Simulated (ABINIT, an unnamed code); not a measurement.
# Converging GW for CsCdF3 (Pm-3m) in ABINIT

Aim: raise bands and screening cutoff together for CsCdF3 (Pm-3m) and follow gap and time.

Main program and level: ABINIT 10.8.3; LDA and many-body steps on it, plane waves.

### Step 1. The structure

The structure is cubic, space group Pm-3m (No. 221). The conventional cell has a = 4.487 Å, b = 4.487 Å, c = 4.487 Å, α = 90.00°, β = 90.00°, γ = 90.00°. Cs has 12 F at 3.17 Å nearest. Nearest to Cd lie 6 F at 2.24 Å. Nearest to F lie 2 Cd at 2.24 Å and 4 Cs at 3.17 Å. Farther neighbours and most contacts between anions are not listed.

The cell and positions are those that the Materials Project relaxed with its own functionals (PBE, PBE+U or r2SCAN), kept fixed. Spin-orbit coupling is left out unless a step names it.

### Step 2. Empty states on the mesh, 2×2×2 mesh, 187 bands

This step: ABINIT 10.8.3; DFT, LDA, plane waves, norm-conserving pseudopotentials.

The sums over transitions need many empty states on a uniform mesh; this step solves for them.

The input, run.abi:

```
acell 3*1.0 Angstrom
rprim 
  4.486810680000 0.000000000000 0.000000000000
  0.000000000000 4.486810680000 0.000000000000
  0.000000000000 0.000000000000 4.486810680000
ntypat 3
znucl 55 48 9
natom 5
typat 1 2 3 3 3
xred 
  0.000000000000 0.000000000000 0.000000000000
  0.500000000000 0.500000000000 0.500000000000
  0.000000000000 0.500000000000 0.500000000000
  0.500000000000 0.000000000000 0.500000000000
  0.500000000000 0.500000000000 0.000000000000
pp_dirpath "pseudos"
pseudos "Cs.upf, Cd.upf, F.upf"
ecut 47
ngkpt 2 2 2
nshiftk 1
shiftk 0 0 0
kptopt 1
chksymbreak 0
iscf -2
irdden 1
istwfk *1
nband 187
nbdbuf 16
tolwfr 1e-09
nstep 60
prtvol 0
indata_prefix "in"
outdata_prefix "out"
tmpdata_prefix "tmp"
```

Run with:

```console
OMP_NUM_THREADS=1 mpirun -n 4 abinit run.abi > log
```

Numbers of over 12 decimals in the logs are rounded to 6 here.

Log:

```text
.Version 10.8.3 of ABINIT. v10.8.2 released Aug 2026.

 Symmetries : space group Pm -3 m (#221); Bravais cP (primitive cubic)
[... echo of the input left out ...]
== DATASET  1 ==================================================================
-   mpi_nproc: 4, omp_nthreads: 1 (-1 if OMP is not activated)

--- !DatasetInfo
iteration_state: {dtset: 1, }
dimensions: {natom: 5, nkpt: 4, mband: 187, nsppol: 1, nspinor: 1, nspden: 1, mpw: 9448, }
cutoff_energies: {ecut:  47.0, pawecutdg:  -1.0, }
[...]
2.74859    2.76298    2.76298    2.76298    2.78041    2.78041    2.78041    2.80093
   2.80093    2.80093    2.80723    2.80723    2.80723    2.82199    2.82199    2.86789
   2.92148    2.92189    2.93488
 prteigrs : prtvol=0 or 1, do not print more k-points.

== END DATASET(S) ==============================================================
================================================================================

 -outvars: echo values of variables after computation  --------
            nband         187
             nkpt           4
          spgroup         221
 [... the other variables as echoed above ...]

 Calculation completed.
```

Wall time 91 s (4 MPI ranks of Arm Neoverse V2, shared host); peak memory 0.5 GiB; 6.1 min of CPU time.

This step gave:

- gap: 3.083 eV
- k of the valence top: 0.5, 0.5, 0.5
- k of the conduction bottom: 0, 0, 0
- least direct gap: 4.172 eV
- k points computed: 4
- lowest point of the top converged band, above the valence top: 73.0601 eV

On this mesh the gap is 3.083 eV.

The density comes from a self-consistent run that is not shown.

### Step 3. Screening, 2×2×2 mesh, 43 bands, screening to 62.6 eV

The RPA dielectric matrix is built and inverted for each q.

This step: RPA screening on LDA, plane waves, norm-conserving pseudopotentials.

Edit run.abi of step 2 so:

```diff
@@ -23,10 +23,11 @@
 chksymbreak 0
-iscf -2
-irdden 1
 istwfk *1
-nband 187
-nbdbuf 16
-tolwfr 1e-09
-nstep 60
-prtvol 0
+occopt 1
+irdwfk 1
+optdriver 3
+nband 43
+ecuteps 2.3
+inclvkb 2
+awtr 1
+symchi 1
 indata_prefix "in"
```

Log:

```text
.Version 10.8.3 of ABINIT. v10.8.2 released Aug 2026.

 Symmetries : space group Pm -3 m (#221); Bravais cP (primitive cubic)
[... echo of the input left out ...]
== DATASET  1 ==================================================================
-   mpi_nproc: 4, omp_nthreads: 1 (-1 if OMP is not activated)

--- !DatasetInfo
iteration_state: {dtset: 1, }
dimensions: {natom: 5, nkpt: 4, mband: 43, nsppol: 1, nspinor: 1, nspden: 1, mpw: 9448, }
cutoff_energies: {ecut:  47.0, pawecutdg:  -1.0, }
electrons: {nelect:   5.00000000E+01, charge:   0.00000000E+00, occopt:   1.00000000E+00, tsmear:   1.00000000E-02, }

 SCREENING: Calculation of the susceptibility and dielectric matrices

 Based on a program developped by R.W. Godby, V. Olevano, G. Onida, and L. Reining.
 Incorporated in ABINIT by V. Olevano, G.-M. Rignanese, and M. Torrent.
.Using double precision arithmetic ; gwpc =  8

[... cell and pseudopotentials left out ...]
--------------------------------------------------------------------------------

 ==== K-mesh for the wavefunctions ====
 Number of points in the irreducible wedge :     4
[... list of points left out ...]
 Together with 48 symmetry operations and time-reversal symmetry
 yields     8 points in the full Brillouin Zone.

 ==== Q-mesh for the screening function ====
 Number of points in the irreducible wedge :     4
[... list of points left out ...]
 Together with 48 symmetry operations and time-reversal symmetry
 yields     8 points in the full Brillouin Zone.

 setmesh: FFT mesh size selected  =    32x   32x   32
          total number of points  =        32768

 vcoul_init : cutoff-mode = AUXILIARY_FUNCTION
 q-points for optical limit:   1
     1)      0.000010    0.000020    0.000030

- screening: taking advantage of time-reversal symmetry
- Maximum band index for partially occupied states nbvw = 25
- Remaining bands to be divided among processors   nbcw = 18
- Number of bands treated by each node ~4

 Number of electrons calculated from density =   50.0000; Expected =   50.0000
 average of density, n =  0.082028
 r_s =    1.4277
 omega_plasma =   27.6271 [eV]

 calculating chi0 at frequencies [eV] :
  1    0.000000E+00    0.000000E+00
  2    0.000000E+00    2.762712E+01

--------------------------------------------------------------------------------
  q-point number  1        q = ( 0.000000, 0.000000, 0.000000) [r.l.u.]
--------------------------------------------------------------------------------
[... chi0 elements left out ...]
 For q-point:  0.000010 0.000020 0.000030
  dielectric constant =   2.5330
  dielectric constant without local fields =   2.7087

  Average fulfillment of the sum rule on Im[epsilon] for q-point    1 :     13.73  [%]
[... wings left out ...]
  q-point number  2        q = ( 0.500000, 0.000000, 0.000000) [r.l.u.]
--------------------------------------------------------------------------------
[... chi0 elements left out ...]
  Average fulfillment of the sum rule on Im[epsilon] for q-point    2 :     20.50  [%]

 [... 2 further q-points ...]
```

Elapsed: 7.4 s, on 4 MPI ranks; peak memory 1 GiB.

Numbers from this step:

```yaml
eps_infinity_with_local_fields_on_this_mesh_along_the_program_s_q_direction: 2.533
the_same_without_local_fields: 2.709
plasma_frequency: 27.63 eV
plane_waves_in_the_screening_matrix: 93
```

Local fields lower ε∞ by 6 %. On a Γ-centred mesh this coarse the value itself is usually too large, while a short band sum pulls it down.

### Step 4. 43 bands, 62.6 eV

The self-energy is evaluated for the states that the input lists, and the levels follow from it, in one-shot runs by the linearised quasiparticle equation.

This step: G0W0 on LDA, plane waves, norm-conserving pseudopotentials.

Edit run.abi of step 3 so:

```diff
@@ -26,8 +26,17 @@
 irdwfk 1
-optdriver 3
+optdriver 4
 nband 43
+gwcalctyp 0
+ecutsigx 47
+symsigma 1
+nkptgw 2
+kptgw 
+  0.5000000000 0.5000000000 0.5000000000
+  0.0000000000 0.0000000000 0.0000000000
+bdgw 
+  24 28
+  23 28
 ecuteps 2.3
-inclvkb 2
-awtr 1
-symchi 1
+irdscr 1
+ppmodel 1
 indata_prefix "in"
```

Log:

```text
.Version 10.8.3 of ABINIT. v10.8.2 released Aug 2026.

 Symmetries : space group Pm -3 m (#221); Bravais cP (primitive cubic)
[... echo of the input left out ...]
== DATASET  1 ==================================================================
-   mpi_nproc: 4, omp_nthreads: 1 (-1 if OMP is not activated)

--- !DatasetInfo
iteration_state: {dtset: 1, }
dimensions: {natom: 5, nkpt: 4, mband: 43, nsppol: 1, nspinor: 1, nspden: 1, mpw: 9448, }
cutoff_energies: {ecut:  47.0, pawecutdg:  -1.0, }
electrons: {nelect:   5.00000000E+01, charge:   0.00000000E+00, occopt:   1.00000000E+00, tsmear:   1.00000000E-02, }

 SIGMA: Calculation of the GW corrections

 Based on a program developped by R.W. Godby, V. Olevano, G. Onida, and L. Reining.
 Incorporated in ABINIT by V. Olevano, G.-M. Rignanese, and M. Torrent.
.Using double precision arithmetic ; gwpc =  8

[... cell and pseudopotentials left out ...]
--------------------------------------------------------------------------------

 ==== K-mesh for the wavefunctions ====
 Number of points in the irreducible wedge :     4
[... list of points left out ...]
 Together with 48 symmetry operations and time-reversal symmetry
 yields     8 points in the full Brillouin Zone.

 ==== Q-mesh for screening function ====
 Number of points in the irreducible wedge :     4
[... list of points left out ...]
 Together with 48 symmetry operations and time-reversal symmetry
 yields     8 points in the full Brillouin Zone.

 vcoul_init : cutoff-mode = AUXILIARY_FUNCTION
 q-points for optical limit:   1
     1)      0.000010    0.000020    0.000030
 setmesh: FFT mesh size selected  =    54x   54x   54
          total number of points  =       157464

 Number of electrons calculated from density =   50.0000; Expected =   50.0000
 average of density, n =  0.082028
 r_s =    1.4277
 omega_plasma =   27.6271 [eV]

 === KS Band Gaps ===
  >>>> For spin  1
   Minimum direct gap =   4.1725 [eV], located at k-point      :   0.0000  0.0000  0.0000
   Fundamental gap    =   3.0826 [eV], Top of valence bands at :   0.5000  0.5000  0.5000
                                       Bottom of conduction at :   0.0000  0.0000  0.0000
 SIGMA fundamental parameters:
 PLASMON POLE MODEL  1
 number of plane-waves for SigmaX                 9435
 number of plane-waves for SigmaC and W             93
 number of plane-waves for wavefunctions          9435
 number of bands                                    43
 number of independent spin polarizations            1
 number of spinorial components                      1
 number of k-points in IBZ                           4
 number of q-points in IBZ                           4
 number of symmetry operations                      48
 number of k-points in BZ                            8
 number of q-points in BZ                            8
 number of frequencies for dSigma/dE                 9
 frequency step for dSigma/dE [eV]                0.25
 number of omega for Sigma on real axis              0
 max omega for Sigma on real axis  [eV]           0.00
 zcut for avoiding poles [eV]                     0.10

 EPSILON^-1 parameters (SCR file):
 dimension of the eps^-1 matrix on file             93
 dimension of the eps^-1 matrix used                93
 number of plane-waves for wavefunctions          9435
 number of bands                                    43
 number of q-points in IBZ                           4
 number of frequencies                               2
 number of real frequencies                          1
 number of imag frequencies                          1

 matrix elements of self-energy operator (all in [eV])

 Perturbative Calculation

--- !SelfEnergy_ee
iteration_state: {dtset: 1, }
kpoint     : [   0.500,    0.500,    0.500, ]
spin       : 1
KS_gap     :    7.032
QP_gap     :   11.239
Delta_QP_KS:    4.207
data: !SigmaeeData |
     Band     E0 <VxcDFT>   SigX SigC(E0)      Z dSigC/dE  Sig(E)    E-E0       E
       24   1.776 -25.210 -31.721   4.382   0.801  -0.248 -26.915  -1.705   0.070
       25   1.776 -25.210 -31.721   4.382   0.801  -0.248 -26.915  -1.705   0.070
       26   8.808 -10.170  -5.012  -2.304   0.877  -0.141  -7.668   2.502  11.310
       27   8.808 -10.170  -5.012  -2.304   0.877  -0.141  -7.668   2.502  11.310
       28   8.808 -10.170  -5.012  -2.304   0.877  -0.141  -7.668   2.502  11.310

--- !SelfEnergy_ee
iteration_state: {dtset: 1, }
kpoint     : [   0.000,    0.000,    0.000, ]
spin       : 1
KS_gap     :    4.172
QP_gap     :    8.552
Delta_QP_KS:    4.379
data: !SigmaeeData |
     Band     E0 <VxcDFT>   SigX SigC(E0)      Z dSigC/dE  Sig(E)    E-E0       E
       23   0.686 -21.440 -28.669   5.097   0.776  -0.289 -23.094  -1.654  -0.968
       24   0.686 -21.440 -28.669   5.097   0.776  -0.289 -23.094  -1.654  -0.968
       25   0.686 -21.440 -28.669   5.097   0.776  -0.289 -23.094  -1.654  -0.968
       26   4.858 -12.789  -7.394  -2.265   0.871  -0.149 -10.064   2.725   7.584
       27   9.186  -8.532  -3.718  -2.240   0.879  -0.137  -6.268   2.264  11.449
       28   9.186  -8.532  -3.718  -2.240   0.879  -0.137  -6.268   2.264  11.449

== END DATASET(S) ==============================================================
================================================================================

 -outvars: echo values of variables after computation  --------
           etotal      0.0000000000E+00
            nband          43
             nkpt           4
          spgroup         221
 [... the other variables as echoed above ...]

 Calculation completed.
```

The job ended after 4.2 s (4 MPI ranks; peak memory 0.87 GiB).

This step gave:

* G0W0 gap on the points computed: 7.514 eV
* starting gap on the mesh: 3.083 eV
* k of the valence top: 0.5, 0.5, 0.5
* k of the conduction bottom: 0, 0, 0
* Z at the valence top: 0.801
* Z at the conduction bottom: 0.871
* least direct G0W0 gap on the computed points: 8.552 eV

The gap on the mesh goes from 3.08 eV to 7.51 eV, a correction of +4.43 eV.

### Step 5. Screening, 2×2×2 mesh, 84 bands, screening to 114.3 eV

This step: RPA screening on LDA, plane waves, norm-conserving pseudopotentials.

Edit run.abi of step 4 so:

```diff
@@ -26,17 +26,8 @@
 irdwfk 1
-optdriver 4
-nband 43
-gwcalctyp 0
-ecutsigx 47
-symsigma 1
-nkptgw 2
-kptgw 
-  0.5000000000 0.5000000000 0.5000000000
-  0.0000000000 0.0000000000 0.0000000000
-bdgw 
-  24 28
-  23 28
-ecuteps 2.3
-irdscr 1
-ppmodel 1
+optdriver 3
+nband 84
+ecuteps 4.2
+inclvkb 2
+awtr 1
+symchi 1
 indata_prefix "in"
```

Log:

```text
.Version 10.8.3 of ABINIT. v10.8.2 released Aug 2026.

 Symmetries : space group Pm -3 m (#221); Bravais cP (primitive cubic)
[... echo of the input left out ...]
== DATASET  1 ==================================================================
-   mpi_nproc: 4, omp_nthreads: 1 (-1 if OMP is not activated)

--- !DatasetInfo
iteration_state: {dtset: 1, }
dimensions: {natom: 5, nkpt: 4, mband: 84, nsppol: 1, nspinor: 1, nspden: 1, mpw: 9448, }
cutoff_energies: {ecut:  47.0, pawecutdg:  -1.0, }
electrons: {nelect:   5.00000000E+01, charge:   0.00000000E+00, occopt:   1.00000000E+00, tsmear:   1.00000000E-02, }

 SCREENING: Calculation of the susceptibility and dielectric matrices

 Based on a program developped by R.W. Godby, V. Olevano, G. Onida, and L. Reining.
 Incorporated in ABINIT by V. Olevano, G.-M. Rignanese, and M. Torrent.
.Using double precision arithmetic ; gwpc =  8

[... cell and pseudopotentials left out ...]
--------------------------------------------------------------------------------

 ==== K-mesh for the wavefunctions ====
 Number of points in the irreducible wedge :     4
[... list of points left out ...]
 Together with 48 symmetry operations and time-reversal symmetry
 yields     8 points in the full Brillouin Zone.

 ==== Q-mesh for the screening function ====
 Number of points in the irreducible wedge :     4
[... list of points left out ...]
 Together with 48 symmetry operations and time-reversal symmetry
 yields     8 points in the full Brillouin Zone.

 setmesh: FFT mesh size selected  =    36x   36x   36
          total number of points  =        46656

 vcoul_init : cutoff-mode = AUXILIARY_FUNCTION
 q-points for optical limit:   1
     1)      0.000010    0.000020    0.000030

- screening: taking advantage of time-reversal symmetry
- Maximum band index for partially occupied states nbvw = 25
- Remaining bands to be divided among processors   nbcw = 59
- Number of bands treated by each node ~14

 Number of electrons calculated from density =   50.0000; Expected =   50.0000
 average of density, n =  0.082028
 r_s =    1.4277
 omega_plasma =   27.6271 [eV]

 calculating chi0 at frequencies [eV] :
  1    0.000000E+00    0.000000E+00
  2    0.000000E+00    2.762712E+01

--------------------------------------------------------------------------------
  q-point number  1        q = ( 0.000000, 0.000000, 0.000000) [r.l.u.]
--------------------------------------------------------------------------------
[... chi0 elements left out ...]
 For q-point:  0.000010 0.000020 0.000030
  dielectric constant =   2.7037
  dielectric constant without local fields =   2.9252

  Average fulfillment of the sum rule on Im[epsilon] for q-point    1 :     33.88  [%]
[... wings left out ...]
  q-point number  2        q = ( 0.500000, 0.000000, 0.000000) [r.l.u.]
--------------------------------------------------------------------------------
[... chi0 elements left out ...]
  Average fulfillment of the sum rule on Im[epsilon] for q-point    2 :     41.90  [%]

 [... 2 further q-points ...]
```

It took 18 s on 4 MPI ranks; peak memory 1.3 GiB.

This step gave:

- ε∞ with local fields, on this mesh, along the program's q direction: 2.704
- the same without local fields: 2.925
- plasma frequency: 27.63 eV
- plane waves in the screening matrix: 251

(Continued in part 2 of 2.)

[Paths, hosts, dates, memory and timing lines, banners, echoed tables and standing remarks are left out of the program output.]

[Logs are printed without paths, hosts, clocks, repeated set-up lines and the standing remarks that a program may print on its own settings, such as how far it seeks lower states.]

[Runs of the session that timed out or met a known fault of the program may be left out.]

[Hosts, paths, dates, database ids (printed as entryN), source tags and the programs' standing remarks are cut or masked in the printed files.]

[G0W0 gaps are taken among the corrected bands and points alone; a level outside them can change the order at an edge.]

[Where the unnamed code stands beside ABINIT at settings called matched, ABINIT's density can come from a denser mesh and the files from another edition; pairs whose starting gaps differed by over 0.03 eV were left out, so agreement reads better than it is.]
